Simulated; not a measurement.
# YOF (R-3m): V_F, q = −1

One charge state (−1) of a vacancy in YOF (R-3m), run in a cell of 108 host atoms with 1 F taken out.

Main program and level: unnamed code; plane-wave PAW DFT, PBEsol, PBE0 form with 0.288 exact exchange and HSE06 form with 0.3 exact exchange; relaxation and single points of a defect supercell at fixed charge in a uniform background.

Most raw output is cut from this account.

## (1) The structure

The cell holds 107 atoms: 36 Y, 36 O and 35 F. Its edges and angles: a = 11.374 Å, b = 11.374 Å, c = 13.358 Å, α = 73.5°, β = 73.5°, γ = 60.0°. It derives from YOF (space group R-3m). Nearest the centre at fractional (0.623, 0.290, 0.695): Y90 at 2.43 Å, Y78 at 2.43 Å, Y54 at 2.43 Å, Y44 at 2.44 Å, F95 at 2.59 Å, F83 at 2.59 Å, F59 at 2.59 Å, O81 at 2.72 Å. The cell carries charge −1.

The host's dielectric constants go in as inputs: (3.56, 3.56, 3.30) for the electrons alone, (13.89, 13.89, 13.36) with the ions, computed on the host (DFPT, PBEsol).

The cell's shortest repeat is 11.4 Å.

## (2) Relaxing the atoms, PBEsol

Each atom starts 0.08 Å or so off its site in a random direction: a symmetric start keeps its symmetry, and would miss off-centre moves and Jahn–Teller distortions. Forces are taken at the zone centre alone. The cell holds 1 electron more than the neutral one, with a uniform background that keeps it neutral on the whole.

qm1.relax/input.yaml

```yaml
crystal:
  lattice:
    - [-1.89562116, 3.28331216, 0.0]
    - [-3.79124232, 0.0, 0.0]
    - [-1.89562116, 1.09443739, 6.3103956]
  atoms:
    - { symbol: "Y", position: [0.258899, 0.258899, 0.223303] }
    - { symbol: "Y", position: [0.741101, 0.741101, 0.776697] }
    - { symbol: O, position: [0.378381, 0.378381, 0.864857] }
    - { symbol: O, position: [0.621619, 0.621619, 0.135143] }
    - { symbol: F, position: [0.869838, 0.869838, 0.390486] }
    - { symbol: F, position: [0.130162, 0.130162, 0.609514] }
  supercell: [3, 3, 2]
  defects: [{ vacancy: 46 }]
total_charge: -1
basis:
  ecutwfc: 420
  xc_grid: 2
hamiltonian:
  xc: pbesol
kpoints:
  mp_grid: { grid: [1, 1, 1] }
scf:
  occupations: { method: fixed }
  max_iter: 80
output:
  forces: true
  charged_corrections:
    epsilon: [3.56, 3.56, 3.3]
    static_epsilon: [13.89, 13.89, 13.36]
    defect_position: [0.623159, 0.289826, 0.695783]
relax:
  f_tol: 0.02
  max_steps: 60
  random_displacement: { amplitude: 0.08, seed: 1379 }
checkpoint:
  write: "../qm1.relax.run"
  compress: false
  write_wavefunctions: true
  write_every: 100000
```

The run is started by

```sh
$ dft run input.yaml --threads 32 --pin off --max-ram 131891MiB --backend cuda --events-out ev --progress --plain --runs-dir out
```

The job ended after 6.3 s (1 × NVIDIA GB200 with 32 threads of Arm Neoverse V2, shared host; peak memory 1.6 GiB; 22 s of CPU time).

Step by step:

```csv
step,energy less that of the first step (eV),largest force component (eV/Å)
1,0.0000,1.8037
2,-1.3317,1.5544
3,-3.5086,0.1594
4,-3.5344,0.1189
5,-3.5410,0.0502
6,-3.5417,0.0080
7,-3.5417,0.0079
```

The atoms that moved most (Å, from the sites as typed, ahead of the random displacement, the mean shift of all atoms taken out):

```csv
atom,dx,dy,dz,length
Y90,0.068,-0.039,0.023,0.082
Y54,0.001,0.078,0.022,0.081
Y78,-0.067,-0.039,0.022,0.081
Y44,0.000,0.000,-0.069,0.069
F94,-0.001,0.000,0.046,0.046
O46,0.038,-0.022,-0.015,0.046
O81,0.001,0.044,-0.014,0.046
O57,-0.038,-0.022,-0.014,0.046
```

The largest force component ends at 0.0079 eV/Å, within the tolerance of 0.02 eV/Å. The energy fell by 3.54 eV, counted from the randomly displaced start.

The atoms nearest to the centre after the run:

```csv
atom,distance (Å)
Y54,2.346
Y90,2.349
Y78,2.351
Y44,2.371
F59,2.624
F95,2.626
F83,2.628
O57,2.758
O46,2.759
O81,2.762
```

## (3) Single point

Defect states can disperse in a cell of this size, so the energy is taken again at a 2×2×2 shifted mesh, on the relaxed structure. This run also reports how far each state near the gap is spread.

The sampling is now a 2×2×2 shifted mesh.

qm1.semi/input.yaml

```yaml
crystal:
  checkpoint: "../qm1.relax.run"
  host: checkpoint
total_charge: -1
basis:
  ecutwfc: 420
  xc_grid: 2
hamiltonian:
  xc: pbesol
kpoints:
  mp_grid: { grid: [2, 2, 2], shift: [0.5, 0.5, 0.5] }
scf:
  occupations: { method: fixed }
  max_iter: 80
output:
  forces: true
  charged_corrections:
    epsilon: [3.56, 3.56, 3.3]
    static_epsilon: [13.89, 13.89, 13.36]
    defect_position: [0.623159, 0.289826, 0.695783]
  eigenvalues: true
  eigenstates: { localisation: true }
checkpoint:
  read: "../qm1.relax.run"
  write: "../qm1.semi.run"
  compress: false
  write_wavefunctions: false
  write_every: 100000
```

Elapsed: 4.2 s, on 1 × NVIDIA GB200 with 32 threads; peak memory 2.3 GiB.

Under PBEsol at a 2×2×2 shifted mesh the largest force component on this structure is 0.21 eV/Å, so it isn't at rest in these settings.

From eigenstates.tsv, first k-point; energies on the run's zero. The participation number counts the atoms that a state is spread over, of 107; bands count from 0.

```csv
spin,band,energy (eV),occupation,participation,largest share on,share
both,423,7.842,2.00,41.7,O40,0.05
both,424,7.956,2.00,22.6,O40,0.06
both,425,7.956,2.00,22.4,O40,0.06
both,426,8.005,2.00,22.4,O22,0.06
both,427,8.023,2.00,21.5,O46,0.07
both,428,12.236,2.00,10.9,Y54,0.15
both,429,13.022,0.00,43.1,Y54,0.05
both,430,13.059,0.00,44.4,Y84,0.03
both,431,13.059,0.00,45.3,Y13,0.03
both,432,13.143,0.00,43.2,Y85,0.04
both,433,13.504,0.00,43.5,Y54,0.05
```

Under PBEsol at the first k-point of a 2×2×2 shifted mesh, the highest filled state is spread over 11 of 107 atoms, and the lowest empty one, 0.79 eV above it, is spread over 43 of 107 atoms.

## (4) Levels and charges at this geometry, PBE0 form with 0.288 exact exchange

Exact exchange opens the gap and lessens the self-interaction that spreads bound carriers; this run is a single point, since a relaxation would cost many times more. This run also reports how far each state near the gap is spread.

The sampling is now the zone centre alone.

qm1.hyb/input.yaml, as its differences from qm1.semi/input.yaml of step 3:

```diff
@@ -8,5 +8,5 @@
 hamiltonian:
-  xc: pbesol
+  xc: { preset: pbe0, exx: 0.288 }
 kpoints:
-  mp_grid: { grid: [2, 2, 2], shift: [0.5, 0.5, 0.5] }
+  mp_grid: { grid: [1, 1, 1] }
 scf:
@@ -24,3 +24,3 @@
   read: "../qm1.relax.run"
-  write: "../qm1.semi.run"
+  write: "../qm1.hyb.run"
   compress: false
```

Run time: 8.9 s. Hardware: 1 × NVIDIA GB200 with 32 threads; peak memory 2.5 GiB.

Under PBE0 form with 0.288 exact exchange at the zone centre alone the largest force component on this structure is 0.33 eV/Å, so it isn't at rest in these settings.

Under PBE0 form with 0.288 exact exchange at the zone centre alone, the highest filled state is spread over 10 of 107 atoms, and the lowest empty one, 2.53 eV above it, is spread over 43 of 107 atoms.

## (5) Single point, HSE06 form with 0.3 exact exchange

Exact exchange opens the gap and lessens the self-interaction that spreads bound carriers; this run is a single point, since a relaxation would cost many times more.

qm1.hyb2/input.yaml, as its differences from qm1.hyb/input.yaml of step 4:

```diff
@@ -8,3 +8,3 @@
 hamiltonian:
-  xc: { preset: pbe0, exx: 0.288 }
+  xc: { preset: hse06, exx: 0.3 }
 kpoints:
@@ -21,6 +21,5 @@
   eigenvalues: true
-  eigenstates: { localisation: true }
 checkpoint:
   read: "../qm1.relax.run"
-  write: "../qm1.hyb.run"
+  write: "../qm1.hyb2.run"
   compress: false
```

Run time: 7.9 s. Hardware: 1 × NVIDIA GB200 with 32 threads; peak memory 2.5 GiB; 26 s of CPU time.

Under HSE06 form with 0.3 exact exchange at the zone centre alone the largest force component on this structure is 0.29 eV/Å, so it isn't at rest in these settings. Filled and empty levels lie 1.74 eV apart, against 0.86 eV under PBEsol at the same k-points.

## (6) What came out

| Quantity | Value |
| --- | --- |
| charge | −1 |
| total moment | none, the run has no spin polarisation |
| energy gained in the first finished relaxation of this state as set up | 3.54 eV, from the randomly displaced start |
| largest displacement from the ideal sites (PBEsol) | 0.08 Å |
| atoms nearest to the centre (PBEsol) | Y 2.35, Y 2.35, Y 2.35, Y 2.37, F 2.62, F 2.63, F 2.63 Å |
| highest filled state at the first k-point (PBEsol, 2×2×2 shifted mesh) | spread over 11 of 107 atoms |
| lowest empty state at the first k-point (PBEsol, 2×2×2 shifted mesh) | 0.79 eV above it, spread over 43 of 107 atoms |
| highest filled state at the first k-point (PBE0 form with 0.288 exact exchange, zone centre alone) | spread over 10 of 107 atoms |
| lowest empty state at the first k-point (PBE0 form with 0.288 exact exchange, zone centre alone) | 2.53 eV above it, spread over 43 of 107 atoms |

What this shows: At charge −1 the cell relaxes by 3.54 eV from its start (a figure that depends in part on that start) in its first finished relaxation; after the last one (PBEsol) atoms stand up to 0.08 Å from the ideal sites; at the first k-point (PBEsol, 2×2×2 shifted mesh) the highest filled state is spread over 11 of 107 atoms and the lowest empty one lies 0.79 eV above it. The energy fell by 3.542 eV from the randomly displaced start; against the sites as typed, Y90 ends farthest off, by 0.08 Å, once the mean shift is taken out. Under PBEsol at a 2×2×2 shifted mesh the largest force component on this structure is 0.21 eV/Å, so it isn't at rest in these settings. Under PBE0 form with 0.288 exact exchange at the zone centre alone the largest force component on this structure is 0.33 eV/Å, so it isn't at rest in these settings. Keep in mind (PBEsol results): PBEsol makes the gap too small and tends to spread out bound carriers; force components of up to 0.21 eV/Å remain in a run at the final settings.

[Logs are printed without paths, hosts, clocks, repeated set-up lines and the standing remarks that a program may print on its own settings, such as how far it seeks lower states.]

[Hosts, paths, dates, database ids (printed as entryN), source tags and the programs' standing remarks are cut or masked in the printed files.]

[A defect's name tells the site on which it was built; relaxed atoms can leave that site.]

[For some hosts the program warned that the k-mesh of the response run may be too coarse for force constants and the static dielectric constant; such warnings are not shown here.]
